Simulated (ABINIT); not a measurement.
# RbH (Fm-3m): G0W0 in ABINIT against the screening cutoff in the self-energy, part 2 of 2

Wanted: the cheapest screening cutoff in the self-energy that holds the gap of RbH (Fm-3m).

ABINIT 10.8.3; LDA and many-body steps on it, plane waves. Known limits of the many-body steps: not at the basis limit; no spin-orbit coupling.

So far. Step 2 (Screening, 4×4×4 mesh, 129 bands, screening to 176.9 eV): Local fields lower ε∞ by 13 %. Step 5 (2.3 Ha): The gap on the mesh goes from 2.54 eV to 4.94 eV, a correction of +2.41 eV.

The database entry behind the starting cell differs from later determinations by our own check (0.1 to 0.3 % short, probably kX units), so it need not match the best structure at ambient conditions.

## (6) 3.2 Ha

Level of this step: G0W0 on LDA, plane waves, norm-conserving pseudopotentials (ABINIT).

run.abi

```
acell 3*1.0 Angstrom
rprim 
  0.000000000000 3.018500000000 3.018500000000
  3.018500000000 0.000000000000 3.018500000000
  3.018500000000 3.018500000000 0.000000000000
ntypat 2
znucl 37 1
natom 2
typat 1 2
xred 
  0.000000000000 0.000000000000 0.000000000000
  0.500000000000 0.500000000000 0.500000000000
pp_dirpath "pseudos"
pseudos "Rb.upf, H.upf"
ecut 31
ngkpt 4 4 4
nshiftk 1
shiftk 0 0 0
kptopt 1
chksymbreak 0
istwfk *1
occopt 1
irdwfk 1
optdriver 4
nband 129
gwcalctyp 0
ecutsigx 31
symsigma 1
nkptgw 2
kptgw 
  0.5000000000 0.0000000000 0.0000000000
  0.0000000000 0.0000000000 0.0000000000
bdgw 
  3 8
  2 9
ecuteps 3.2
irdscr 1
ppmodel 1
indata_prefix "in"
outdata_prefix "out"
tmpdata_prefix "tmp"
```

The run is started by

```bash
> OMP_NUM_THREADS=1 mpirun -n 4 abinit run.abi > log
```

Log:

```text
.Version 10.8.3 of ABINIT. v10.8.2 released Aug 2026.

 Symmetries : space group Fm -3 m (#225); Bravais cF (face-center cubic)
[... echo of the input left out ...]
== DATASET  1 ==================================================================
-   mpi_nproc: 4, omp_nthreads: 1 (-1 if OMP is not activated)

--- !DatasetInfo
iteration_state: {dtset: 1, }
dimensions: {natom: 2, nkpt: 8, mband: 129, nsppol: 1, nspinor: 1, nspden: 1, mpw: 3119, }
cutoff_energies: {ecut:  31.0, pawecutdg:  -1.0, }
[...]
Band     E0 <VxcDFT>   SigX SigC(E0)      Z dSigC/dE  Sig(E)    E-E0       E
[...]
8   6.044  -8.470  -3.307  -3.430   0.821  -0.218  -7.048   1.423   7.466
        9   6.044  -8.470  -3.307  -3.430   0.821  -0.218  -7.048   1.423   7.466

== END DATASET(S) ==============================================================
================================================================================

 -outvars: echo values of variables after computation  --------
           etotal      0.0000000000E+00
            nband         129
             nkpt           8
          spgroup         225
 [... the other variables as echoed above ...]

 Calculation completed.
```

Elapsed: 5.4 s, on 4 MPI ranks of Arm Neoverse V2, shared host; peak memory 0.6 GiB; 21 s of CPU time.

Numbers from this step:

* G0W0 gap on the points computed: 5.035 eV
* starting gap on the mesh: 2.536 eV
* k of the valence top: 0.5, 0, 0
* k of the conduction bottom: 0.5, 0, 0
* least direct G0W0 gap on the computed points: 5.035 eV

Against the run before, the gap moves by +0.091 eV.

## (7) 4.9 Ha

Changes to run.abi since step 6:

```diff
@@ -35,3 +35,3 @@
   2 9
-ecuteps 3.2
+ecuteps 4.9
 irdscr 1
```

Log:

```text
.Version 10.8.3 of ABINIT. v10.8.2 released Aug 2026.

 Symmetries : space group Fm -3 m (#225); Bravais cF (face-center cubic)
[... echo of the input left out ...]
== DATASET  1 ==================================================================
-   mpi_nproc: 4, omp_nthreads: 1 (-1 if OMP is not activated)

--- !DatasetInfo
iteration_state: {dtset: 1, }
dimensions: {natom: 2, nkpt: 8, mband: 129, nsppol: 1, nspinor: 1, nspden: 1, mpw: 3119, }
cutoff_energies: {ecut:  31.0, pawecutdg:  -1.0, }
[...]
Band     E0 <VxcDFT>   SigX SigC(E0)      Z dSigC/dE  Sig(E)    E-E0       E
[...]
8   6.044  -8.470  -3.307  -3.433   0.820  -0.219  -7.051   1.420   7.463
        9   6.044  -8.470  -3.307  -3.433   0.820  -0.219  -7.051   1.420   7.463

== END DATASET(S) ==============================================================
================================================================================

 -outvars: echo values of variables after computation  --------
           etotal      0.0000000000E+00
            nband         129
             nkpt           8
          spgroup         225
 [... the other variables as echoed above ...]

 Calculation completed.
```

Wall time 9.1 s (4 MPI ranks); peak memory 0.92 GiB.

This step gave:

| Quantity | Value |
| --- | --- |
| G0W0 gap on the points computed | 5.085 eV |
| starting gap on the mesh | 2.536 eV |
| k of the valence top | 0.5, 0, 0 |
| k of the conduction bottom | 0.5, 0, 0 |
| least direct G0W0 gap on the computed points | 5.085 eV |

Against the run before, the gap moves by +0.050 eV.

## (8) 6.5 Ha

Changes to run.abi since step 7:

```diff
@@ -35,3 +35,3 @@
   2 9
-ecuteps 4.9
+ecuteps 6.5
 irdscr 1
```

Log:

```text
.Version 10.8.3 of ABINIT. v10.8.2 released Aug 2026.

 Symmetries : space group Fm -3 m (#225); Bravais cF (face-center cubic)
[... echo of the input left out ...]
== DATASET  1 ==================================================================
-   mpi_nproc: 4, omp_nthreads: 1 (-1 if OMP is not activated)

--- !DatasetInfo
iteration_state: {dtset: 1, }
dimensions: {natom: 2, nkpt: 8, mband: 129, nsppol: 1, nspinor: 1, nspden: 1, mpw: 3119, }
cutoff_energies: {ecut:  31.0, pawecutdg:  -1.0, }
[...]
Band     E0 <VxcDFT>   SigX SigC(E0)      Z dSigC/dE  Sig(E)    E-E0       E
[...]
8   6.044  -8.470  -3.307  -3.435   0.820  -0.219  -7.052   1.418   7.462
        9   6.044  -8.470  -3.307  -3.435   0.820  -0.219  -7.052   1.418   7.462

== END DATASET(S) ==============================================================
================================================================================

 -outvars: echo values of variables after computation  --------
           etotal      0.0000000000E+00
            nband         129
             nkpt           8
          spgroup         225
 [... the other variables as echoed above ...]

 Calculation completed.
```

The job ended after 17 s (4 MPI ranks; peak memory 1 GiB; 69 s of CPU time).

This step gave:

```
G0W0 gap on the points computed              : 5.103 eV
starting gap on the mesh                     : 2.536 eV
k of the valence top                         : 0.5, 0, 0
k of the conduction bottom                   : 0.5, 0, 0
least direct G0W0 gap on the computed points : 5.103 eV
```

Against the run before, the gap moves by +0.018 eV.

## (9) The runs together

Times are wall times on 4 MPI ranks of Arm Neoverse V2, shared host, good to a factor of about two. A run's time includes the screening step that it read.

```
   run   mesh  bands  screening cutoff (eV)  DFT gap (eV)  gap on the mesh (eV)  direct (eV)  ε∞ used  time
0.7 Ha  4×4×4    129                     19         2.536                 4.824        4.824     2.90  19 s
1.3 Ha  4×4×4    129                   35.4         2.536                 4.852        4.852     2.90  19 s
2.3 Ha  4×4×4    129                   62.6         2.536                 4.944        4.944     2.90  19 s
3.2 Ha  4×4×4    129                   87.1         2.536                 5.035        5.035     2.90  21 s
4.9 Ha  4×4×4    129                  133.3         2.536                 5.085        5.085     2.90  25 s
6.5 Ha  4×4×4    129                  176.9         2.536                 5.103        5.103     2.90  33 s
```

## (10) Outcome

```
0.7 Ha       : 4.824 eV
1.3 Ha       : 4.852 eV
2.3 Ha       : 4.944 eV
3.2 Ha       : 5.035 eV
4.9 Ha       : 5.085 eV
6.5 Ha       : 5.103 eV
known limits : not at the basis limit; no spin-orbit coupling
```

The setting moved: screening cutoff in the self-energy. From 0.7 Ha to 6.5 Ha the gap moves by +0.28 eV. The last step still moves it by +0.018 eV. Bands and screening cutoff are coupled, so a series along one setting does not show full convergence. Bands and cutoff are finite, so the gap is not at the basis limit. The miss can reach some tenths of an eV and take either sign; the mesh is an error of its own. In the G0W0 runs levels were corrected at 2 k points alone, so a gap called «on the mesh» is the least over those, and an edge elsewhere would be missed. The many-body steps are scalar-relativistic: spin-orbit coupling is not in them.

[Paths, hosts, dates, memory and timing lines, banners, echoed tables and standing remarks are left out of the program output.]

[Logs are printed without paths, hosts, clocks, repeated set-up lines and the standing remarks that a program may print on its own settings, such as how far it seeks lower states.]

[Runs of the session that timed out or met a known fault of the program may be left out.]

[Hosts, paths, dates, database ids (printed as entryN), source tags and the programs' standing remarks are cut or masked in the printed files.]

[G0W0 gaps are taken among the corrected bands and points alone; a level outside them can change the order at an edge.]

[Where the unnamed code stands beside ABINIT at settings called matched, ABINIT's density can come from a denser mesh and the files from another edition; pairs whose starting gaps differed by over 0.03 eV were left out, so agreement reads better than it is.]
